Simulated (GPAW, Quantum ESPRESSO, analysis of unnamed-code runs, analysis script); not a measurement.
## Hf_Al in Al2O3 (R-3c): levels and formation energies (Quantum ESPRESSO)

At which Fermi levels does Hf_Al in Al2O3 (R-3c) change its charge? Model: a cell of 80 host atoms with 1 Al taken out and 1 Hf put in.

Main program and level: Quantum ESPRESSO 7.5; Quantum ESPRESSO plane-wave DFT, PBEsol, GBRV 1.5 PBEsol potentials.

**1. Starting point**

The cell holds 80 atoms: 31 Al, 1 Hf and 48 O. Cell: a = 10.292 Å, b = 10.292 Å, c = 10.292 Å, α = 55.4°, β = 55.4°, γ = 55.4°. It derives from Al2O3 (space group R-3c). Nearest the centre at fractional (0.426, 0.426, 0.426): Hf2 at 0.00 Å, O49 at 1.86 Å, O20 at 1.86 Å, O26 at 1.86 Å, O25 at 1.98 Å, O18 at 1.98 Å, O47 at 1.98 Å, Al1 at 2.66 Å.

Structure file:

```
CELL_PARAMETERS angstrom
4.77998 2.75972 8.68628
-4.77998 2.75972 8.68628
0.00000 -5.51945 8.68628
ATOMIC_POSITIONS crystal
Al 0.32395 0.32395 0.32395
Hf 0.42605 0.42605 0.42605
Al 0.07395 0.07395 0.07395
Al 0.17605 0.17605 0.17605
O 0.22208 0.02792 0.37500
O 0.47208 0.12500 0.27792
O 0.02792 0.37500 0.22208
O 0.37500 0.22208 0.02792
O 0.12500 0.27792 0.47208
O 0.27792 0.47208 0.12500
Al 0.32395 0.32395 0.82395
Al 0.42605 0.42605 0.92605
Al 0.07395 0.07395 0.57395
Al 0.17605 0.17605 0.67605
O 0.22208 0.02792 0.87500
O 0.47208 0.12500 0.77792
O 0.02792 0.37500 0.72208
O 0.37500 0.22208 0.52792
O 0.12500 0.27792 0.97208
O 0.27792 0.47208 0.62500
Al 0.32395 0.82395 0.32395
Al 0.42605 0.92605 0.42605
Al 0.07395 0.57395 0.07395
Al 0.17605 0.67605 0.17605
O 0.22208 0.52792 0.37500
O 0.47208 0.62500 0.27792
O 0.02792 0.87500 0.22208
O 0.37500 0.72208 0.02792
O 0.12500 0.77792 0.47208
O 0.27792 0.97208 0.12500
Al 0.32395 0.82395 0.82395
Al 0.42605 0.92605 0.92605
Al 0.07395 0.57395 0.57395
Al 0.17605 0.67605 0.67605
O 0.22208 0.52792 0.87500
O 0.47208 0.62500 0.77792
O 0.02792 0.87500 0.72208
O 0.37500 0.72208 0.52792
O 0.12500 0.77792 0.97208
O 0.27792 0.97208 0.62500
Al 0.82395 0.32395 0.32395
Al 0.92605 0.42605 0.42605
Al 0.57395 0.07395 0.07395
Al 0.67605 0.17605 0.17605
O 0.72208 0.02792 0.37500
O 0.97208 0.12500 0.27792
O 0.52792 0.37500 0.22208
O 0.87500 0.22208 0.02792
O 0.62500 0.27792 0.47208
O 0.77792 0.47208 0.12500
Al 0.82395 0.32395 0.82395
Al 0.92605 0.42605 0.92605
Al 0.57395 0.07395 0.57395
Al 0.67605 0.17605 0.67605
O 0.72208 0.02792 0.87500
O 0.97208 0.12500 0.77792
O 0.52792 0.37500 0.72208
O 0.87500 0.22208 0.52792
O 0.62500 0.27792 0.97208
O 0.77792 0.47208 0.62500
Al 0.82395 0.82395 0.32395
Al 0.92605 0.92605 0.42605
Al 0.57395 0.57395 0.07395
Al 0.67605 0.67605 0.17605
O 0.72208 0.52792 0.37500
O 0.97208 0.62500 0.27792
O 0.52792 0.87500 0.22208
O 0.87500 0.72208 0.02792
O 0.62500 0.77792 0.47208
O 0.77792 0.97208 0.12500
Al 0.82395 0.82395 0.82395
Al 0.92605 0.92605 0.92605
Al 0.57395 0.57395 0.57395
Al 0.67605 0.67605 0.67605
O 0.72208 0.52792 0.87500
O 0.97208 0.62500 0.77792
O 0.52792 0.87500 0.72208
O 0.87500 0.72208 0.52792
O 0.62500 0.77792 0.97208
O 0.77792 0.97208 0.62500
```

Screening for the image-charge correction: ε∞ = (3.30, 3.30, 3.26) along x, y and z, ε0 = (9.71, 9.71, 11.85) along x, y and z, from a response run on this crystal (DFPT, PBEsol, ph.x of Quantum ESPRESSO) at that run's own cell.

The cell's shortest repeat is 9.6 Å.

**2. Quantum ESPRESSO: the charge states**

Each charge needs its own total energy at its own relaxed structure. The first state starts from small random displacements of the atoms near the defect, and the others from the structure of a charge already relaxed. A uniform background keeps charged cells neutral.

Method: Quantum ESPRESSO plane-wave DFT, PBEsol, GBRV 1.5 PBEsol potentials. One state in full; the table below says how the others differ.

pw.in

```
&CONTROL
  calculation = 'relax'
  prefix = 'pwscf'
  outdir = './tmp'
  pseudo_dir = './pseudo'
  tprnfor = .true.
  disk_io = 'low'
  nstep = 70
  forc_conv_thr = 0.00097
  etot_conv_thr = 0.0001
/
&SYSTEM
  ibrav = 0
  nat = 80
  ntyp = 3
  ecutwfc = 40
  ecutrho = 324
  nbnd = 200
  occupations = 'fixed'
  tot_charge = 1
  nosym = .true.
/
&ELECTRONS
  conv_thr = 8d-08
  electron_maxstep = 100
  mixing_beta = 0.5
/
&IONS
  ion_dynamics = 'bfgs'
/
ATOMIC_SPECIES
Al    26.9815 al_pbesol_v1.uspp.F.UPF
Hf   178.4900 hf_pbesol_v1.uspp.F.UPF
O     15.9990 o_pbesol_v1.2.uspp.F.UPF
CELL_PARAMETERS angstrom
   4.7799813494    2.7597235716    8.6862846280
  -4.7799813494    2.7597235716    8.6862846280
   0.0000000000   -5.5194471434    8.6862846280
ATOMIC_POSITIONS crystal
Al     0.3246052606    0.3178533627    0.3267420393
Hf     0.4219424049    0.4230627705    0.4296795164
[... 15 atom lines left out ...]
O      0.3735829297    0.2229608516    0.5235000833
[... 1 atom line left out ...]
O      0.2781047888    0.4691588689    0.6223042284
Al     0.3233074945    0.8225446775    0.3204789960
[... 3 atom lines left out ...]
O      0.2205623579    0.5317234697    0.3698151132
O      0.4771053770    0.6267698657    0.2741821416
[... 6 atom lines left out ...]
Al     0.0787517474    0.5711028175    0.5758821763
[... 13 atom lines left out ...]
O      0.5300191201    0.3689989864    0.2258567176
[... 1 atom line left out ...]
O      0.6265824529    0.2738500217    0.4697719525
[... 3 atom lines left out ...]
Al     0.5741674465    0.0787505371    0.5738385123
[... 9 atom lines left out ...]
Al     0.5753539022    0.5792033781    0.0702434398
[... 16 atom lines left out ...]
O      0.7779218274    0.9720781726    0.6250000000
K_POINTS crystal
1
0.25 0.25 0.25 1.0
```

pp_potential.in

```
&INPUTPP
  prefix = 'pwscf'
  outdir = './tmp'
  filplot = 'potential.dat'
  plot_num = 11
/
&PLOT
  nfile = 1
  filepp(1) = 'potential.dat'
  iflag = 3
  output_format = 6
  fileout = 'potential.cube'
/
```

The run is started by

```bash
> OMP_NUM_THREADS=1 mpirun -n 4 pw.x -in pw.in > pw.out
> OMP_NUM_THREADS=1 mpirun -n 4 pp.x -in pp_potential.in > pp_potential.out
```

What it wrote:

```text
[shortened: banners, details of potentials and solvers, and blank lines are left out]
     one sub-group per band group will be used
     scalapack distributed-memory algorithm (size of sub-group:  2*  2 procs)
     bravais-lattice index     =            0
     lattice parameter (alat)  =      19.4482  a.u.
     unit-cell volume          =    4639.5269 (a.u.)^3
     number of atoms/cell      =           80
     number of atomic types    =            3
     number of electrons       =       392.00
     number of Kohn-Sham states=          200
     kinetic-energy cutoff     =      40.0000  Ry
     charge density cutoff     =     324.0000  Ry
     scf convergence threshold =      8.0E-08
     mixing beta               =       0.5000
     number of iterations used =            8  plain     mixing
     energy convergence thresh.=      1.0E-04
     force convergence thresh. =      9.7E-04
     Exchange-correlation= SLA  PW   PSX  PSC
                           (   1   4  10   8   0   0   0)
     nstep                     =           70
     crystal axes: (cart. coord. in units of alat)
               a(1) = (   0.464457   0.268155   0.844022 )
               a(2) = (  -0.464457   0.268155   0.844022 )
               a(3) = (   0.000000  -0.536309   0.844022 )
     PseudoPot. # 1 for Al read from file:
     al_pbesol_v1.uspp.F.UPF
     Pseudo is Ultrasoft + core correction, Zval =  3.0
[...]
PseudoPot. # 2 for Hf read from file:
     hf_pbesol_v1.uspp.F.UPF
     Pseudo is Ultrasoft + core correction, Zval = 12.0
[...]
PseudoPot. # 3 for O  read from file:
     o_pbesol_v1.2.uspp.F.UPF
     Pseudo is Ultrasoft + core correction, Zval =  6.0
[...]
k = 0.0000 0.0000 0.2962 ( 19818 PWs)   bands (ev):
   -51.5723 -21.3192 -21.0984 -21.0458 -11.5270 -10.8008 -10.6241 -10.5783
[...]
highest occupied, lowest unoccupied level (ev):     7.9367   13.7000
!    total energy              =   -1923.68943875 Ry
     estimated scf accuracy    <       0.00000002 Ry
[...]
convergence has been achieved in  10 iterations
     Forces acting on atoms (cartesian axes, Ry/au):
     atom    1 type  1   force =    -0.01839472    0.04052634   -0.09568011
[...]
Total force =     0.532333     Total SCF correction =     0.000116
[...]
number of scf cycles    =   1
     number of bfgs steps    =   0
     energy             new  =   -1923.6894387467 Ry
     new trust radius        =       0.2647797672 bohr
[...]
ATOMIC_POSITIONS (crystal)
Al               0.3229392275        0.3182237529        0.3222087534
[...]
Self-consistent Calculation
[...]
k = 0.0000 0.0000 0.2962 ( 19818 PWs)   bands (ev):
   -52.0585 -21.1304 -21.1301 -21.0574 -11.2844 -10.7521 -10.3183 -10.2807
[...]
highest occupied, lowest unoccupied level (ev):     7.7470   13.5967
!    total energy              =   -1923.89389052 Ry
[...]
convergence has been achieved in   6 iterations
     Forces acting on atoms (cartesian axes, Ry/au):
     atom    1 type  1   force =     0.00038365    0.00000012    0.00001793
[...]
Total force =     0.003835     Total SCF correction =     0.000026
[...]
bfgs converged in  12 scf cycles and  11 bfgs steps
[...]
End of BFGS Geometry Optimization
     Final energy             =   -1923.8938905155 Ry
[...]
ATOMIC_POSITIONS (crystal)
Al               0.3219502352        0.3213703271        0.3215086199
[...]
JOB DONE.
```

Wall time 24 min (4 MPI ranks of Arm Neoverse N1, shared host); peak memory 3.5 GiB; 1.6 h of CPU time.

The runs, on 4 MPI ranks of Arm Neoverse N1, shared host:

| charge | moment held (μB) | k-points | occupations | outcome | force calls | largest force component (eV/Å) | time |
| --- | --- | --- | --- | --- | --- | --- | --- |
| +1 | no spin | one point at (¼, ¼, ¼) | fixed | converged | 12 | 0.018 | 24 min |
| 0 | 1 | one point at (¼, ¼, ¼) | fixed | converged | 11 | 0.022 | 51 min |

**3. Corrections and levels**

A charged cell interacts with its periodic copies and the background. The energy of a point charge, screened by the host's static dielectric constant, removes the leading part. The potential at far atoms (Gaussian weight of 0.7 Å), less the host's and less the model's, gives a shift, which enters times the charge.

The host is the defect-free supercell at the same k-points; band edges come from the unit cell, dense mesh. Chemical potentials: Al (fcc), Hf (hcp) and O (O2 molecule), in the same program.

Quantum ESPRESSO, by state, in eV:

| charge | moment (μB) | energy over the host, electrons at the valence top | point-charge term | shift at far sites | its spread | correction |
| --- | --- | --- | --- | --- | --- | --- |
| +1 | 0 | -2069.36 | 0.227 | 0.243 | 0.071 | 0.470 |
| 0 | 1 | -2063.23 | 0.000 | 0.273 | 0.062 | 0.000 |

Potentials at atomic sites for charge +1, some of the atoms:

| atom | distance from the model charge, at the starting site (Å) | potential less the host's (eV) | point-charge model (eV) |
| --- | --- | --- | --- |
| O20 | 2.013 | -0.225 | -0.242 |
| O47 | 2.043 | 0.363 | -0.249 |
| O29 | 3.211 | 0.403 | -0.013 |
| Al41 | 3.309 | 0.196 | -0.010 |
| Al14 | 3.532 | 0.351 | 0.011 |
| O17 | 3.572 | 0.345 | 0.017 |
| O9 | 3.877 | 0.247 | 0.021 |
| O35 | 4.360 | 0.330 | 0.055 |
| O46 | 4.419 | 0.269 | 0.059 |
| O77 | 4.478 | 0.166 | 0.061 |
| Al62 | 4.772 | 0.368 | 0.057 |
| O7 | 5.094 | 0.173 | 0.070 |
| O55 | 5.273 | 0.273 | 0.091 |
| O39 | 5.382 | 0.318 | 0.092 |
| Al61 | 5.472 | 0.403 | 0.079 |
| Al71 | 5.766 | 0.367 | 0.088 |

Levels between the charges obtained, the lowest state of each, in eV from the valence top:

| level | corrected | uncorrected |
| --- | --- | --- |
| (+1/0) | 5.658 | 6.128 |

Limit set by the element alone; other compounds of these elements are not counted. Chemical potentials from the elements' reference states: Al 0.00 eV, O -5.17 eV, Hf 0.00 eV. Formation energies (Al-rich), with the Fermi level at the valence top and at the conduction bottom (gap 5.99 eV):

| charge | at valence top (eV) | at conduction bottom (eV) | correction included (eV) |
| --- | --- | --- | --- |
| +1 | -2.61 | 3.38 | 0.47 |
| 0 | 3.05 | 3.05 | 0.00 |

Fermi level (eV), lowest formation energy (eV) and a bar from the least value:
```
     0.00      -2.61 
     0.54      -2.06 ###
     1.09      -1.52 ######
     1.63      -0.98 #########
     2.18      -0.43 ############
     2.72       0.11 ##############
     3.27       0.66 #################
     3.81       1.20 ####################
     4.36       1.75 #######################
     4.90       2.29 ##########################
     5.44       2.84 #############################
     5.99       3.05 ##############################
```

Limit set by the element alone; other compounds of these elements are not counted. Chemical potentials from the elements' reference states: O 0.00 eV, Al -7.75 eV, Hf 0.00 eV. Formation energies (O-rich), with the Fermi level at the valence top and at the conduction bottom (gap 5.99 eV):

| charge | at valence top (eV) | at conduction bottom (eV) | correction included (eV) |
| --- | --- | --- | --- |
| +1 | -10.36 | -4.37 | 0.47 |
| 0 | -4.70 | -4.70 | 0.00 |

Fermi level (eV), lowest formation energy (eV) and a bar from the least value:
```
     0.00     -10.36 
     0.54      -9.82 ###
     1.09      -9.27 ######
     1.63      -8.73 #########
     2.18      -8.19 ############
     2.72      -7.64 ##############
     3.27      -7.09 #################
     3.81      -6.55 ####################
     4.36      -6.00 #######################
     4.90      -5.46 ##########################
     5.44      -4.92 #############################
     5.99      -4.70 ##############################
```

**4. What came out**

- gap of the host: 5.99 eV
- formation energy at charge plus 1, Fermi level at the valence top, the exchanged atoms from their elements: -2.61 eV
- formation energy at charge 0, Fermi level at the valence top, the exchanged atoms from their elements: 3.05 eV

In words: With Quantum ESPRESSO, Hf_Al has (+1/0) at 5.66 eV from the valence top, in doubt (see the remarks), in a gap of 5.99 eV (charges 0 to +1 were run). The largest correction, 0.470 eV at charge +1, is 0.227 eV from the point charge and 0.243 eV from the shift. (+1/0) stands at 5.66 eV corrected and at 5.86 eV with the shift of the neutral cell alone; the second value is within 0.25 eV of a band edge or past it. The correction assumes a bound carrier. Under Al-rich conditions the lowest formation energy of the charges run is negative for Fermi levels from 0.00 to 2.61 eV. Under O-rich conditions the lowest formation energy of the charges run is negative for Fermi levels from 0.00 to 5.99 eV. The foreign element is taken from its own standard phase; compounds that it forms with the host's elements would lower its chemical potential, for oxides and fluorides by several eV, and raise these energies as much, so the negative values may come from the reference alone. Where the chemical potentials rest on the O2 molecule, as in the limit rich in that element, it is taken at 0 K, with no correction of the binding and no zero-point energy. Keep in mind: one k-point off the zone centre stands for the whole zone; PBEsol makes the gap too small and tends to spread out bound carriers; spin–orbit coupling, which can matter with heavy atoms, is left out.

[Logs are printed without paths, hosts, clocks, repeated set-up lines and the standing remarks that a program may print on its own settings, such as how far it seeks lower states.]

[Hosts, paths, dates, database ids (printed as entryN), source tags and the programs' standing remarks are cut or masked in the printed files.]

[Where a table of states has a column of steps, it counts the stored structures, which are thinned; the runs took as many ionic steps or more.]

[For some hosts the program warned that the k-mesh of the response run may be too coarse for force constants and the static dielectric constant; such warnings are not shown here.]
